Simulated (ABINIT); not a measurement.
## BAs (F-43m): G0W0 in ABINIT against the k mesh

How does the gap of BAs (F-43m) converge in the k mesh?

Calculated with ABINIT 10.8.3; PBE and many-body steps on it, plane waves.

### 1. The starting structure

It takes space group F-43m (No. 216, cubic). Conventional cell: a = 4.777 Å, b = 4.777 Å, c = 4.777 Å, α = 90.00°, β = 90.00°, γ = 90.00°. Nearest to B lie 4 As at 2.07 Å. Nearest to As lie 4 B at 2.07 Å. Farther neighbours are not listed.

Structure file:

```cif
data_structure
_symmetry_space_group_name_H-M 'F-43m'
_symmetry_Int_Tables_number 216
_cell_length_a 4.7770
_cell_length_b 4.7770
_cell_length_c 4.7770
_cell_angle_alpha 90.000
_cell_angle_beta 90.000
_cell_angle_gamma 90.000
_cell_volume 109.01
loop_
_atom_site_label
_atom_site_type_symbol
_atom_site_symmetry_multiplicity
_atom_site_Wyckoff_symbol
_atom_site_fract_x
_atom_site_fract_y
_atom_site_fract_z
_atom_site_occupancy
B1 B 4 a 0.00000 0.00000 0.00000 1
As1 As 4 d 0.25000 0.25000 0.75000 1
```

The cell and positions come from the Crystallography Open Database and are kept as given unless a step says otherwise.

### 2. Empty states on the mesh, 6×6×6 mesh, 261 bands

This step: ABINIT 10.8.3; DFT, PBE, plane waves, norm-conserving pseudopotentials.

The sums over transitions need many empty states on a uniform mesh; this step solves for them.

run.abi

```
acell 3*1.0 Angstrom
rprim 
  -0.000000000000 2.388500000000 2.388500000000
  2.388500000000 -0.000000000000 2.388500000000
  2.388500000000 2.388500000000 -0.000000000000
ntypat 2
znucl 5 33
natom 2
typat 1 2
xred 
  0.000000000000 0.000000000000 0.000000000000
  0.250000000000 0.250000000000 0.250000000000
pp_dirpath "pseudos"
pseudos "B.upf, As.upf"
ecut 38
ngkpt 6 6 6
nshiftk 1
shiftk 0 0 0
kptopt 1
chksymbreak 0
irdden 1
istwfk *1
nband 261
prtvol 0
optdriver 6
gwr_task "HDIAGO"
paral_kgb 0
occopt 1
indata_prefix "in"
outdata_prefix "out"
tmpdata_prefix "tmp"
```

Command:

```bash
$ OMP_NUM_THREADS=1 mpirun -n 8 abinit run.abi > log
```

Output:

```text
.Version 10.8.3 of ABINIT. v10.8.2 released Aug 2026.

 Symmetries : space group F-4 3 m (#216); Bravais cF (face-center cubic)
[... echo of the input left out ...]
== DATASET  1 ==================================================================
-   mpi_nproc: 8, omp_nthreads: 1 (-1 if OMP is not activated)

--- !DatasetInfo
iteration_state: {dtset: 1, }
dimensions: {natom: 2, nkpt: 16, mband: 261, nsppol: 1, nspinor: 1, nspden: 1, mpw: 2085, }
cutoff_energies: {ecut:  38.0, pawecutdg:  -1.0, }
[...]
Indirect band gap semiconductor
 Fundamental gap:     1.294 (eV)
   VBM:     6.564 (eV) at k: [ 0.0000E+00,  0.0000E+00,  0.0000E+00]
   CBM:     7.859 (eV) at k: [ 3.3333E-01,  3.3333E-01,  0.0000E+00]
 Direct gap:         3.292 (eV) at k: [ 0.0000E+00,  0.0000E+00,  0.0000E+00]

== END DATASET(S) ==============================================================
================================================================================

 -outvars: echo values of variables after computation  --------
           etotal      0.0000000000E+00
            nband         261
             nkpt          16
          spgroup         216
 [... the other variables as echoed above ...]

 Calculation completed.
```

The job ended after 14 s (8 MPI ranks of AMD EPYC 7B13 (Zen 3), shared host; peak memory 2.4 GiB; 1.9 min of CPU time).

Numbers from this step:

| Quantity | Value |
| --- | --- |
| gap | 1.294 eV |
| k of the valence top | 0, 0, 0 |
| k of the conduction bottom | 0.3333, 0.3333, 0 |
| least direct gap | 3.292 eV |
| k points computed | 16 |
| lowest point of the top converged band, above the valence top | 225.5582 eV |

On this mesh the gap is 1.294 eV.

The density comes from a self-consistent run that is not shown.

### 3. Empty states on the mesh, 4×4×4 mesh, 78 bands

Changes to run.abi since step 2:

```diff
@@ -15,3 +15,3 @@
 ecut 38
-ngkpt 6 6 6
+ngkpt 4 4 4
 nshiftk 1
@@ -22,3 +22,3 @@
 istwfk *1
-nband 261
+nband 78
 prtvol 0
```

Output:

```text
[banner, memory and clock lines left out]
.Version 10.8.3 of ABINIT. v10.8.2 released Aug 2026.

 Symmetries : space group F-4 3 m (#216); Bravais cF (face-center cubic)
[... echo of the input left out ...]
== DATASET  1 ==================================================================
-   mpi_nproc: 8, omp_nthreads: 1 (-1 if OMP is not activated)

--- !DatasetInfo
iteration_state: {dtset: 1, }
dimensions: {natom: 2, nkpt: 8, mband: 78, nsppol: 1, nspinor: 1, nspden: 1, mpw: 2085, }
cutoff_energies: {ecut:  38.0, pawecutdg:  -1.0, }
[...]
Integrated=    1.8000E+01

 === KS gaps after direct diagonalization ===
 Indirect band gap semiconductor
 Fundamental gap:     1.454 (eV)
   VBM:     6.564 (eV) at k: [ 0.0000E+00,  0.0000E+00,  0.0000E+00]
   CBM:     8.019 (eV) at k: [ 5.0000E-01,  5.0000E-01,  0.0000E+00]
 Direct gap:         3.292 (eV) at k: [ 0.0000E+00,  0.0000E+00,  0.0000E+00]

== END DATASET(S) ==============================================================

 -outvars: echo values of variables after computation  --------
           etotal      0.0000000000E+00
            nband          78
             nkpt           8
          spgroup         216
 [... the other variables as echoed above ...]

 Calculation completed.
```

Wall time 7.9 s (8 MPI ranks); peak memory 2.3 GiB; 62 s of CPU time.

Numbers from this step:

* gap: 1.454 eV
* k of the valence top: 0, 0, 0
* k of the conduction bottom: 0.5, 0.5, 0
* least direct gap: 3.292 eV
* k points computed: 8
* lowest point of the top converged band, above the valence top: 86.7810 eV

On this mesh the gap is 1.454 eV.

### 4. Empty states on the mesh, 8×8×8 mesh, 78 bands

Changes to run.abi since step 3:

```diff
@@ -15,3 +15,3 @@
 ecut 38
-ngkpt 4 4 4
+ngkpt 8 8 8
 nshiftk 1
```

Output:

```text
[banner, memory and clock lines left out]
.Version 10.8.3 of ABINIT. v10.8.2 released Aug 2026.

 Symmetries : space group F-4 3 m (#216); Bravais cF (face-center cubic)
[... echo of the input left out ...]
== DATASET  1 ==================================================================
-   mpi_nproc: 8, omp_nthreads: 1 (-1 if OMP is not activated)

--- !DatasetInfo
iteration_state: {dtset: 1, }
dimensions: {natom: 2, nkpt: 29, mband: 78, nsppol: 1, nspinor: 1, nspden: 1, mpw: 2085, }
cutoff_energies: {ecut:  38.0, pawecutdg:  -1.0, }
[...]
Integrated=    1.8000E+01

 === KS gaps after direct diagonalization ===
 Indirect band gap semiconductor
 Fundamental gap:     1.209 (eV)
   VBM:     6.564 (eV) at k: [ 0.0000E+00,  0.0000E+00,  0.0000E+00]
   CBM:     7.774 (eV) at k: [ 3.7500E-01,  3.7500E-01,  0.0000E+00]
 Direct gap:         3.292 (eV) at k: [ 0.0000E+00,  0.0000E+00,  0.0000E+00]

== END DATASET(S) ==============================================================

 -outvars: echo values of variables after computation  --------
           etotal      0.0000000000E+00
            nband          78
             nkpt          29
          spgroup         216
 [... the other variables as echoed above ...]

 Calculation completed.
```

It took 26 s on 8 MPI ranks; peak memory 2.3 GiB.

This step gave:

- gap: 1.209 eV
- k of the valence top: 0, 0, 0
- k of the conduction bottom: 0.375, 0.375, 0
- least direct gap: 3.292 eV
- k points computed: 29
- lowest point of the top converged band, above the valence top: 85.1119 eV

On this mesh the gap is 1.209 eV.

### 5. Empty states on the mesh, 10×10×10 mesh, 78 bands

Changes to run.abi since step 4:

```diff
@@ -15,3 +15,3 @@
 ecut 38
-ngkpt 8 8 8
+ngkpt 10 10 10
 nshiftk 1
```

Output:

```text
[banner, memory and clock lines left out]
.Version 10.8.3 of ABINIT. v10.8.2 released Aug 2026.

 Symmetries : space group F-4 3 m (#216); Bravais cF (face-center cubic)
[... echo of the input left out ...]
== DATASET  1 ==================================================================
-   mpi_nproc: 8, omp_nthreads: 1 (-1 if OMP is not activated)

--- !DatasetInfo
iteration_state: {dtset: 1, }
dimensions: {natom: 2, nkpt: 47, mband: 78, nsppol: 1, nspinor: 1, nspden: 1, mpw: 2085, }
cutoff_energies: {ecut:  38.0, pawecutdg:  -1.0, }
[...]
Integrated=    1.8000E+01

 === KS gaps after direct diagonalization ===
 Indirect band gap semiconductor
 Fundamental gap:     1.196 (eV)
   VBM:     6.564 (eV) at k: [ 0.0000E+00,  0.0000E+00,  0.0000E+00]
   CBM:     7.760 (eV) at k: [ 4.0000E-01,  4.0000E-01,  0.0000E+00]
 Direct gap:         3.292 (eV) at k: [ 0.0000E+00,  0.0000E+00,  0.0000E+00]

== END DATASET(S) ==============================================================

 -outvars: echo values of variables after computation  --------
           etotal      0.0000000000E+00
            nband          78
             nkpt          47
          spgroup         216
 [... the other variables as echoed above ...]

 Calculation completed.
```

Wall time 38 s (8 MPI ranks); peak memory 2.3 GiB; 5 min of CPU time.

Numbers from this step:

| Property | Result |
| --- | --- |
| gap | 1.196 eV |
| k of the valence top | 0, 0, 0 |
| k of the conduction bottom | 0.4, 0.4, 0 |
| least direct gap | 3.292 eV |
| k points computed | 47 |
| lowest point of the top converged band, above the valence top | 85.9496 eV |

On this mesh the gap is 1.196 eV.

### 6. Screening, 4×4×4 mesh, 70 bands, screening to 195.9 eV

The RPA dielectric matrix is built and inverted for each q.

This step: RPA screening on PBE, plane waves, norm-conserving pseudopotentials.

Changes to run.abi since step 5:

```diff
@@ -15,3 +15,3 @@
 ecut 38
-ngkpt 10 10 10
+ngkpt 4 4 4
 nshiftk 1
@@ -20,10 +20,11 @@
 chksymbreak 0
-irdden 1
 istwfk *1
-nband 78
-prtvol 0
-optdriver 6
-gwr_task "HDIAGO"
-paral_kgb 0
 occopt 1
+irdwfk 1
+optdriver 3
+nband 70
+ecuteps 7.2
+inclvkb 2
+awtr 1
+symchi 1
 indata_prefix "in"
```

Output:

```text
.Version 10.8.3 of ABINIT. v10.8.2 released Aug 2026.

 Symmetries : space group F-4 3 m (#216); Bravais cF (face-center cubic)
[... echo of the input left out ...]
== DATASET  1 ==================================================================
-   mpi_nproc: 8, omp_nthreads: 1 (-1 if OMP is not activated)

--- !DatasetInfo
iteration_state: {dtset: 1, }
dimensions: {natom: 2, nkpt: 8, mband: 70, nsppol: 1, nspinor: 1, nspden: 1, mpw: 2085, }
cutoff_energies: {ecut:  38.0, pawecutdg:  -1.0, }
electrons: {nelect:   1.80000000E+01, charge:   0.00000000E+00, occopt:   1.00000000E+00, tsmear:   1.00000000E-02, }

 SCREENING: Calculation of the susceptibility and dielectric matrices

 Based on a program developped by R.W. Godby, V. Olevano, G. Onida, and L. Reining.
 Incorporated in ABINIT by V. Olevano, G.-M. Rignanese, and M. Torrent.
.Using double precision arithmetic ; gwpc =  8

[... cell and pseudopotentials left out ...]
--------------------------------------------------------------------------------

 ==== K-mesh for the wavefunctions ====
 Number of points in the irreducible wedge :     8
[... list of points left out ...]
 Together with 24 symmetry operations and time-reversal symmetry
 yields    64 points in the full Brillouin Zone.

 ==== Q-mesh for the screening function ====
 Number of points in the irreducible wedge :     8
[... list of points left out ...]
 Together with 24 symmetry operations and time-reversal symmetry
 yields    64 points in the full Brillouin Zone.

 setmesh: FFT mesh size selected  =    25x   25x   25
          total number of points  =        15625

 vcoul_init : cutoff-mode = AUXILIARY_FUNCTION
 q-points for optical limit:   1
     1)      0.000010    0.000020    0.000030

- screening: taking advantage of time-reversal symmetry
- Maximum band index for partially occupied states nbvw = 9
- Remaining bands to be divided among processors   nbcw = 61
- Number of bands treated by each node ~7

 Number of electrons calculated from density =   18.0000; Expected =   18.0000
 average of density, n =  0.097875
 r_s =    1.3461
 omega_plasma =   30.1780 [eV]

 calculating chi0 at frequencies [eV] :
  1    0.000000E+00    0.000000E+00
  2    0.000000E+00    3.017802E+01

--------------------------------------------------------------------------------
  q-point number  1        q = ( 0.000000, 0.000000, 0.000000) [r.l.u.]
--------------------------------------------------------------------------------
[... chi0 elements left out ...]
 For q-point:  0.000010 0.000020 0.000030
  dielectric constant =  13.9334
  dielectric constant without local fields =  15.2475

  Average fulfillment of the sum rule on Im[epsilon] for q-point    1 :     59.83  [%]
[... wings left out ...]
  q-point number  2        q = ( 0.250000, 0.000000, 0.000000) [r.l.u.]
--------------------------------------------------------------------------------
[... chi0 elements left out ...]
  Average fulfillment of the sum rule on Im[epsilon] for q-point    2 :     73.99  [%]

 [... 6 further q-points ...]
```

Elapsed: 5.1 s, on 8 MPI ranks; peak memory 0.89 GiB; 39 s of CPU time.

This step gave:

```
ε∞ with local fields, on this mesh, along the program's q direction : 13.93
the same without local fields                                       : 15.25
plasma frequency                                                    : 30.18 eV
plane waves in the screening matrix                                 : 169
```

Local fields lower ε∞ by 9 %. On a Γ-centred mesh this coarse the value itself is usually too large, while a short band sum pulls it down.

### 7. 4×4×4

This step: G0W0 on PBE, plane waves, norm-conserving pseudopotentials.

Changes to run.abi since step 6:

```diff
@@ -23,8 +23,17 @@
 irdwfk 1
-optdriver 3
+optdriver 4
 nband 70
+gwcalctyp 0
+ecutsigx 38
+symsigma 1
+nkptgw 2
+kptgw 
+  0.0000000000 0.0000000000 0.0000000000
+  0.5000000000 0.5000000000 0.0000000000
+bdgw 
+  7 12
+  8 11
 ecuteps 7.2
-inclvkb 2
-awtr 1
-symchi 1
+irdscr 1
+ppmodel 1
 indata_prefix "in"
```

Output:

```text
.Version 10.8.3 of ABINIT. v10.8.2 released Aug 2026.

 Symmetries : space group F-4 3 m (#216); Bravais cF (face-center cubic)
[... echo of the input left out ...]
== DATASET  1 ==================================================================
-   mpi_nproc: 8, omp_nthreads: 1 (-1 if OMP is not activated)

--- !DatasetInfo
iteration_state: {dtset: 1, }
dimensions: {natom: 2, nkpt: 8, mband: 70, nsppol: 1, nspinor: 1, nspden: 1, mpw: 2085, }
cutoff_energies: {ecut:  38.0, pawecutdg:  -1.0, }
electrons: {nelect:   1.80000000E+01, charge:   0.00000000E+00, occopt:   1.00000000E+00, tsmear:   1.00000000E-02, }

 SIGMA: Calculation of the GW corrections

 Based on a program developped by R.W. Godby, V. Olevano, G. Onida, and L. Reining.
 Incorporated in ABINIT by V. Olevano, G.-M. Rignanese, and M. Torrent.
.Using double precision arithmetic ; gwpc =  8

[... cell and pseudopotentials left out ...]
--------------------------------------------------------------------------------

 ==== K-mesh for the wavefunctions ====
 Number of points in the irreducible wedge :     8
[... list of points left out ...]
 Together with 24 symmetry operations and time-reversal symmetry
 yields    64 points in the full Brillouin Zone.

 ==== Q-mesh for screening function ====
 Number of points in the irreducible wedge :     8
[... list of points left out ...]
 Together with 24 symmetry operations and time-reversal symmetry
 yields    64 points in the full Brillouin Zone.

 vcoul_init : cutoff-mode = AUXILIARY_FUNCTION
 q-points for optical limit:   1
     1)      0.000010    0.000020    0.000030
 setmesh: FFT mesh size selected  =    36x   36x   36
          total number of points  =        46656

 Number of electrons calculated from density =   18.0000; Expected =   18.0000
 average of density, n =  0.097875
 r_s =    1.3461
 omega_plasma =   30.1780 [eV]

 === KS Band Gaps ===
  >>>> For spin  1
   Minimum direct gap =   3.2922 [eV], located at k-point      :   0.0000  0.0000  0.0000
   Fundamental gap    =   1.4545 [eV], Top of valence bands at :   0.0000  0.0000  0.0000
                                       Bottom of conduction at :   0.5000  0.5000  0.0000
 SIGMA fundamental parameters:
 PLASMON POLE MODEL  1
 number of plane-waves for SigmaX                 2085
 number of plane-waves for SigmaC and W            169
 number of plane-waves for wavefunctions          2085
 number of bands                                    70
 number of independent spin polarizations            1
 number of spinorial components                      1
 number of k-points in IBZ                           8
 number of q-points in IBZ                           8
 number of symmetry operations                      24
 number of k-points in BZ                           64
 number of q-points in BZ                           64
 number of frequencies for dSigma/dE                 9
 frequency step for dSigma/dE [eV]                0.25
 number of omega for Sigma on real axis              0
 max omega for Sigma on real axis  [eV]           0.00
 zcut for avoiding poles [eV]                     0.10

 EPSILON^-1 parameters (SCR file):
 dimension of the eps^-1 matrix on file            169
 dimension of the eps^-1 matrix used               169
 number of plane-waves for wavefunctions          2085
 number of bands                                    70
 number of q-points in IBZ                           8
 number of frequencies                               2
 number of real frequencies                          1
 number of imag frequencies                          1

 matrix elements of self-energy operator (all in [eV])

 Perturbative Calculation

--- !SelfEnergy_ee
iteration_state: {dtset: 1, }
kpoint     : [   0.000,    0.000,    0.000, ]
spin       : 1
KS_gap     :    3.292
QP_gap     :    4.069
Delta_QP_KS:    0.776
data: !SigmaeeData |
     Band     E0 <VxcDFT>   SigX SigC(E0)      Z dSigC/dE  Sig(E)    E-E0       E
        7   6.564 -13.715 -15.764   1.230   0.805  -0.242 -14.375  -0.659   5.905
        8   6.564 -13.715 -15.764   1.230   0.805  -0.242 -14.375  -0.659   5.905
        9   6.564 -13.715 -15.764   1.230   0.805  -0.242 -14.375  -0.659   5.905
       10   9.857 -12.548  -8.239  -4.165   0.809  -0.237 -12.431   0.117   9.974
       11   9.857 -12.548  -8.239  -4.165   0.809  -0.237 -12.431   0.117   9.974
       12   9.857 -12.548  -8.239  -4.165   0.809  -0.237 -12.431   0.117   9.974

--- !SelfEnergy_ee
iteration_state: {dtset: 1, }
kpoint     : [   0.500,    0.500,    0.000, ]
spin       : 1
KS_gap     :    5.527
QP_gap     :    6.633
Delta_QP_KS:    1.106
data: !SigmaeeData |
     Band     E0 <VxcDFT>   SigX SigC(E0)      Z dSigC/dE  Sig(E)    E-E0       E
        8   2.492 -12.685 -16.429   2.525   0.791  -0.265 -13.649  -0.963   1.529
        9   2.492 -12.685 -16.429   2.525   0.791  -0.265 -13.649  -0.963   1.529
       10   8.019 -10.847  -6.499  -4.173   0.817  -0.224 -10.705   0.143   8.162
       11   8.023 -11.073  -6.628  -4.218   0.819  -0.221 -10.887   0.186   8.209

== END DATASET(S) ==============================================================
================================================================================

 -outvars: echo values of variables after computation  --------
           etotal      0.0000000000E+00
            nband          70
             nkpt           8
          spgroup         216
 [... the other variables as echoed above ...]

 Calculation completed.
```

The job ended after 4 s (8 MPI ranks; peak memory 0.87 GiB).

Numbers from this step:

```
G0W0 gap on the points computed              : 2.257 eV
starting gap on the mesh                     : 1.454 eV
k of the valence top                         : 0, 0, 0
k of the conduction bottom                   : 0.5, 0.5, 0
Z at the valence top                         : 0.805
Z at the conduction bottom                   : 0.817
least direct G0W0 gap on the computed points : 4.069 eV
```

(Continued in part 2 of 2.)

[Paths, hosts, dates, memory and timing lines, banners, echoed tables and standing remarks are left out of the program output.]

[Logs are printed without paths, hosts, clocks, repeated set-up lines and the standing remarks that a program may print on its own settings, such as how far it seeks lower states.]

[Runs of the session that timed out or met a known fault of the program may be left out.]

[Hosts, paths, dates, database ids (printed as entryN), source tags and the programs' standing remarks are cut or masked in the printed files.]

[G0W0 gaps are taken among the corrected bands and points alone; a level outside them can change the order at an edge.]

[Where the unnamed code stands beside ABINIT at settings called matched, ABINIT's density can come from a denser mesh and the files from another edition; pairs whose starting gaps differed by over 0.03 eV were left out, so agreement reads better than it is.]
